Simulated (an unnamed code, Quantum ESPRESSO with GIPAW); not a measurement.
# K2HS2NO6: NMR parameters from first principles

The task is to compute the NMR parameters of K2HS2NO6 site by site.

Method: DFT, PBEsol, plane-wave PAW (pslibrary 1.0.0 recipes), scalar-relativistic, GIPAW; a patched development version of the program, in Quantum ESPRESSO with GIPAW 8.0dev (patched build).

Report form: the programs' logs are mostly left out.

## 1. The starting structure

The structure is monoclinic, space group C2/c (No. 15). Conventional cell: a = 12.430 Å, b = 7.458 Å, c = 7.175 Å, α = 90.00°, β = 91.18°, γ = 90.00°. Nearest to K lie 9 O at 2.66 to 3.26 Å and 1 H at 3.08 Å. Nearest to S lie 3 O at 1.46 to 1.48 Å and 1 N at 1.66 Å. Nearest to O lie 1 S at 1.47 Å and 3 K at 2.66 to 2.83 Å. O has 1 S at 1.48 Å and 2 H at 2.32 to 3.24 Å and 3 K at 2.78 to 3.26 Å nearest. O has 1 S at 1.46 Å and 1 H at 2.48 Å and 3 K at 2.89 to 3.12 Å nearest. Nearest to N lie 1 H at 1.02 Å and 2 S at 1.66 Å. Farther neighbours and most contacts between anions are not listed.

The cell is an entry of the Crystallography Open Database; it need not be the form that is stable at ambient conditions.

This structure had its atoms relaxed beforehand (DFT, PBEsol, plane-wave PAW (pslibrary 1.0.0 recipes), Quantum ESPRESSO with GIPAW), starting from the database entry, since shieldings follow bond lengths closely.

## 2. Self-consistent run

The shielding is a linear response of the occupied states, which this run provides. It is converged far beyond what an energy needs, since the response uses the wavefunctions themselves. No empty states are asked for: the response is solved without them. The mesh has a spacing of 0.50 Å⁻¹ at most. The PAW files were made with ld1.x from the pslibrary 1.0.0 recipes, with GIPAW reconstruction switched on.

The input, scf.in:

```
&control
  calculation = 'scf'
  prefix = 'x'
  outdir = './tmp/'
  pseudo_dir = './'
/
&system
  ibrav = 0
  nat = 24
  ntyp = 5
  ecutwfc = 55
  ecutrho = 340
  nbnd = 72
/
&electrons
  conv_thr = 1.0d-10
  mixing_beta = 0.7
  electron_maxstep = 100
/
ATOMIC_SPECIES
  K 39.098 K.pbesol-spn-kjpaw_psl.1.0.0-gipaw.UPF
  S 32.060 S.pbesol-n-kjpaw_psl.1.0.0-gipaw.UPF
  O 15.999 O.pbesol-n-kjpaw_psl.1.0.0-gipaw.UPF
  N 14.007 N.pbesol-n-kjpaw_psl.1.0.0-gipaw.UPF
  H 1.008 H.pbesol-kjpaw_psl.1.0.0-gipaw.UPF
CELL_PARAMETERS angstrom
  6.21500000 -3.72900000 0.00000000
  6.21500000 3.72900000 0.00000000
  -0.14775786 0.00000000 7.17347842
ATOMIC_POSITIONS crystal
  K 0.98140515 0.70697357 0.13366189
  K 0.29302643 0.01859485 0.36633811
  K 0.01859485 0.29302643 0.86633811
  K 0.70697357 0.98140515 0.63366189
  S 0.57346330 0.22530298 0.13135346
  S 0.77469702 0.42653670 0.36864654
  S 0.42653670 0.77469702 0.86864654
  S 0.22530298 0.57346330 0.63135346
  O 0.65285907 0.04773967 0.26045459
  O 0.95226033 0.34714093 0.23954541
  O 0.34714093 0.95226033 0.73954541
  O 0.04773967 0.65285907 0.76045459
  O 0.71229280 0.17691549 0.96932717
  O 0.82308451 0.28770720 0.53067283
  O 0.28770720 0.82308451 0.03067283
  O 0.17691549 0.71229280 0.46932717
  O 0.35166901 0.30836397 0.08298902
  O 0.69163603 0.64833099 0.41701098
  O 0.64833099 0.69163603 0.91701098
  O 0.30836397 0.35166901 0.58298902
  N 0.57679627 0.42320373 0.25000000
  N 0.42320373 0.57679627 0.75000000
  H 0.43941608 0.56058392 0.25000000
  H 0.56058392 0.43941608 0.75000000
K_POINTS automatic
  2 2 2 0 0 0
```

Run with:

```bash
> mpirun -np 4 pw.x -nk 2 -in scf.in > scf.out
```

It converged in 34 cycles to an estimated accuracy of 2e-11 Ry, on 6 irreducible k-points.

## 3. Shieldings

The job finds the current that a weak uniform field induces (applied as a long wave, q_gipaw) and the field that this current makes at each nucleus. On atoms with p or d valence electrons much of the paramagnetic part arises close to the nucleus, where the PAW partial waves rebuild the true states. pawproj makes the reconstruction use the PAW data sets' own projectors.

The input, nmr.in:

```
&inputgipaw
  job = 'nmr'
  prefix = 'x'
  tmp_dir = './tmp/'
  restart_mode = 'from_scratch'
  verbosity = 'low'
  q_gipaw = 0.01
  spline_ps = .true.
  conv_threshold = 1.0d-11
  use_nmr_macroscopic_shape = .false.
  pawproj(1) = .true.
  pawproj(2) = .true.
  pawproj(3) = .true.
  pawproj(4) = .true.
  pawproj(5) = .true.
/
```

Run with:

```bash
> mpirun -np 4 gipaw.x -in nmr.in > nmr.out
```

The f-sum rule is met to 0.028 of 145.1 (0.02 %). Converged shieldings require that this miss be small, but a small miss does not prove them. This build smooths some augmentation functions of the files as it reads them, which, it says, moves results; by how much was not measured here.

From the symmetric part of each tensor, with principal values σ11 ≤ σ22 ≤ σ33: σ_iso is their mean, the span is σ33 − σ11 and the skew 3(σ_iso − σ22)/span. (gipaw.x prints an anisotropy in another convention.)

```csv
site,atom no.,atoms in cell,σ_iso (ppm),span (ppm),skew
K,1,4,1197.2,15.7,-0.17
S,5,4,135.9,242.0,-0.71
O(1),9,4,48.1,103.8,0.47
O(2),13,4,54.1,125.8,0.54
O(3),17,4,63.3,133.4,0.25
N,21,2,61.9,129.2,0.25
H,23,2,13.32,5.28,0.69
```

The macroscopic shape term is switched off. For a spherical sample the valence susceptibility of this run would add about 8 ppm to every site, a rough estimate, since the susceptibility converges slowly and lacks part of the PAW terms. Differences within the crystal don't depend on it, but shieldings of different compounds can't be compared to better than a few ppm without it.

In this run the largest span is that of S (site symmetry 1), with principal values -13.8, 193.2 and 228.2 ppm.

How the isotropic values are made up (ppm). The core part is that of the free atom's core; bare is the current of the smooth valence states; the last two are what the PAW spheres add to the diamagnetic and the paramagnetic current:

| site | core | bare | reconstruction, dia | reconstruction, para |
| --- | --- | --- | --- | --- |
| K | 1192.4 | 122.1 | -3.5 | -113.8 |
| S | 978.8 | -57.3 | -4.4 | -781.3 |
| O(1) | 270.5 | 12.9 | 17.4 | -252.6 |
| O(2) | 270.5 | 14.5 | 17.4 | -248.2 |
| O(3) | 270.5 | 17.7 | 17.3 | -242.2 |
| N | 235.2 | -18.4 | 7.3 | -162.3 |
| H | 0.0 | 12.3 | 1.0 | 0.0 |

## 4. Electric field gradients

2H, 17O, 14N, 39K and 33S have a quadrupole moment, which couples to the field gradient and broadens the lines. The gradient is a property of the ground-state density and needs no response; it is taken from a second code that counts the whole PAW charge. C_Q = eQV_zz/h, with Q = 0.00285783 barn for 2H, -0.02558 barn for 17O, 0.02044 barn for 14N, 0.0603 barn for 39K, -0.0694 barn for 33S.

This step: DFT, PBEsol, plane-wave PAW, default files (PAW set soft_2), scalar-relativistic, field gradients (unnamed code), on the same atoms.

The input, input.yaml:

```yaml
crystal:
  lattice:
    - [6.215, -3.729, 0.0]
    - [6.215, 3.729, 0.0]
    - [-0.1477578554, 0.0, 7.1734784182]
  atoms:
    - { symbol: K, position: [0.981405146, 0.7069735682, 0.1336618885] }
    - { symbol: K, position: [0.2930264318, 0.018594854, 0.3663381115] }
    - { symbol: K, position: [0.018594854, 0.2930264318, 0.8663381115] }
    - { symbol: K, position: [0.7069735682, 0.981405146, 0.6336618885] }
    - { symbol: S, position: [0.5734633017, 0.2253029837, 0.1313534555] }
    - { symbol: S, position: [0.7746970163, 0.4265366983, 0.3686465445] }
    - { symbol: S, position: [0.4265366983, 0.7746970163, 0.8686465445] }
    - { symbol: S, position: [0.2253029837, 0.5734633017, 0.6313534555] }
    - { symbol: O, position: [0.6528590697, 0.047739671, 0.2604545916] }
    - { symbol: O, position: [0.952260329, 0.3471409303, 0.2395454084] }
    - { symbol: O, position: [0.3471409303, 0.952260329, 0.7395454084] }
    - { symbol: O, position: [0.047739671, 0.6528590697, 0.7604545916] }
    - { symbol: O, position: [0.7122928011, 0.176915492, 0.9693271672] }
    - { symbol: O, position: [0.823084508, 0.2877071989, 0.5306728328] }
    - { symbol: O, position: [0.2877071989, 0.823084508, 0.0306728328] }
    - { symbol: O, position: [0.176915492, 0.7122928011, 0.4693271672] }
    - { symbol: O, position: [0.3516690089, 0.3083639745, 0.0829890243] }
    - { symbol: O, position: [0.6916360255, 0.6483309911, 0.4170109757] }
    - { symbol: O, position: [0.6483309911, 0.6916360255, 0.9170109757] }
    - { symbol: O, position: [0.3083639745, 0.3516690089, 0.5829890243] }
    - { symbol: "N", position: [0.5767962674, 0.4232037326, 0.25] }
    - { symbol: "N", position: [0.4232037326, 0.5767962674, 0.75] }
    - { symbol: H, position: [0.4394160788, 0.5605839212, 0.25] }
    - { symbol: H, position: [0.5605839212, 0.4394160788, 0.75] }
kpoints:
  mp_grid: { grid: [3, 3, 3] }
scf:
  occupations: { method: fixed }
hamiltonian:
  xc: pbesol
  pseudopotentials: { kind: paw, frozen_core: stored }
output:
  forces: false
  stress: false
  efg:
    quadrupole_moments_barn: { K: 0.0603, S: -0.0694, O: -0.02558, "N": 0.02044, H: 0.00285783 }
```

Run with:

```bash
> dft run input.yaml --threads 4 --pin off --max-ram 16384MiB --backend cpu --events-out ev --progress --plain --runs-dir out
```

It took 6.4 s on 4 threads; peak memory 1 GiB.

Among nuclei of half-integer spin the second-order effect is largest for 33S on S (spin 3/2, C_Q -7.14 MHz): at 9.4 T it moves the centre of gravity of the MAS line by -1365 ppm from δ_iso, and by a quarter of that at twice the field, by δ_Q = −(3/40)(C_Q/ν0)²(1 + η²/3)[I(I+1) − 3/4]/[I²(2I−1)²] × 10⁶ ppm with ν0 = 30.8 MHz. A line so broad is out of reach of MAS and is recorded static.

## 5. Sites, surroundings and shifts

Spectra are read against a reference compound, and shifts rise as shieldings fall. A slope other than one corrects for the functional's tendency to overstate or understate differences of shielding. For ¹H and ⁷Li, with little paramagnetic shielding, slope and scatter come mostly from geometry, vibration and the shape term.

To turn shieldings into shifts, lines fitted to measured solids are used. 1H: δ = (29.71 − σ) / 1.204, zero at TMS, fitted to 11 measured values, from Ca(BH4)2, Ca(OH)2, CsH2PO4, LiBH4, LiH, MgH2, NaH, NaOH and NH4H2PO4, with a scatter of 0.61 ppm r.m.s., with σ taken with the shape term of a sphere (8.3 ppm here). Kinds of site that fitted badly were split off after the misses were seen, so the scatter is that of the points kept.

Covalently bonded atoms count as neighbours within 1.18 times the sum of their radii. Otherwise a cation's neighbours lie within 1.2 times its shortest bond (1.3 for large cations, each anion's radius taken off where they differ), and an anion's are the cations that count it.

| site | atom no. | atoms in cell | surroundings | bonds (Å) | δ_iso (ppm) | C_Q (MHz) | η_Q |
| --- | --- | --- | --- | --- | --- | --- | --- |
| K | 1 | 4 | KO8 | 2.66 to 3.12 | - | -1.65 | 0.83 |
| S | 5 | 4 | SO3N | 1.46 to 1.66 | - | -7.14 | 0.19 |
| O(1) | 9 | 4 | non-bridging on S; 4 neighbours | 1.47 to 2.83 | - | -7.99 | 0.17 |
| O(2) | 13 | 4 | non-bridging on S; 3 neighbours | 1.48 to 2.83 | - | -8.17 | 0.12 |
| O(3) | 17 | 4 | non-bridging on S; 4 neighbours | 1.46 to 3.12 | - | -7.96 | 0.22 |
| N | 21 | 2 | bound to 2 S and H | 1.02 to 1.66 | - | -6.04 | 0.27 |
| H | 23 | 2 | bound to N, H bond to O at 2.32 Å | 1.025 | 6.69 | 0.235 | 0.23 |

The 3 O sites spread over 15.2 ppm in shielding, from O(1) (least shielded) to O(3).

Simulated spectrum, 1H MAS at 40 kHz, 16.4 T (698.3 MHz), lines broadened by 0.5 ppm; rigid lattice, with dipolar and J couplings left out: a single narrow line at 6.69 ppm.

Simulated spectrum: 17O fast MAS, 11.7 T (67.6 MHz), central transition to second order, lines broadened by 2.9 ppm; the axis counts ppm from the isotropic position of O(3), as −Δσ; rigid lattice, with dipolar and J couplings and satellite transitions left out.

offset (ppm), intensity and a bar:
```
     14.5       0.00 
      6.9       0.00 
     -0.7       0.00 
     -8.3       0.22 #######
    -15.4       0.41 ############
    -23.0       0.85 #########################
    -29.4       1.00 ##############################
    -30.6       0.98 ##############################
    -37.6       0.79 ########################
    -44.0       0.85 #########################
    -45.2       0.83 #########################
    -52.8       0.65 ####################
    -59.8       0.59 ##################
    -67.4       0.56 #################
    -75.0       0.55 ################
    -82.6       0.54 ################
    -89.6       0.56 #################
    -97.2       0.59 ##################
   -104.9       0.68 ####################
   -108.9       0.80 ########################
   -111.9       0.73 ######################
   -119.5       0.83 #########################
   -121.8       0.93 ############################
   -127.1       0.56 #################
   -134.1       0.37 ###########
   -141.7       0.21 ######
   -149.3       0.09 ###
   -156.9       0.09 ###
   -163.9       0.08 ###
   -171.5       0.08 ##
   -179.1       0.08 ##
   -186.2       0.08 ##
   -193.8       0.07 ##
   -201.4       0.05 #
   -208.4       0.04 #
   -216.0       0.00 
   -223.6       0.00 
   -230.6       0.00
```

Most prominent maxima (ppm: height): -29.4: 1.00, -44.0: 0.85, -108.9: 0.80, -121.8: 0.93.

## 6. What came out

```
1H shift                         : 6.69 ppm
2H size of C_Q                   : 0.235 MHz
17O shielding without shape term : 48.1, 54.1, 63.3 ppm
17O size of C_Q                  : 7.99, 8.17, 7.96 MHz
15N shielding without shape term : 61.9 ppm
14N size of C_Q                  : 6.04 MHz
39K shielding without shape term : 1197.2 ppm
39K size of C_Q                  : 1.65 MHz
33S shielding without shape term : 135.9 ppm
33S size of C_Q                  : 7.14 MHz
```

**Reading.** 1H has one site (bound to N, H bond to O at 2.32 Å), with isotropic shift 6.69 ppm. No sound run at another cutoff or mesh is at hand, so convergence rests on the f-sum rule and on experience with these files. Hydrogen's values are less sure: spans of ¹H carry errors of some ppm on PAW files, the bulk susceptibility matters on its narrow scale, and it is treated as a fixed classical nucleus at 0 K. In PBE checks against another PAW code, field gradients made this way came out (cores as stored) 4 to 9 % larger on O (three silicas and corundum) and 6 % smaller on Al (corundum alone). This build of gipaw.x prints that it is not audited and that its numbers are no references by themselves. It also reports spline_ps as false although the input sets it; why was not traced. The field gradients use PAW files made for PBE.

[Logs are printed without paths, hosts, clocks, repeated set-up lines and the standing remarks that a program may print on its own settings, such as how far it seeks lower states.]

[Hosts, paths, dates, database ids (printed as entryN), source tags and the programs' standing remarks are cut or masked in the printed files.]

[Where no reference line passes its bar on scatter, no shift is given, so a measured shift of this compound may stand uncompared.]
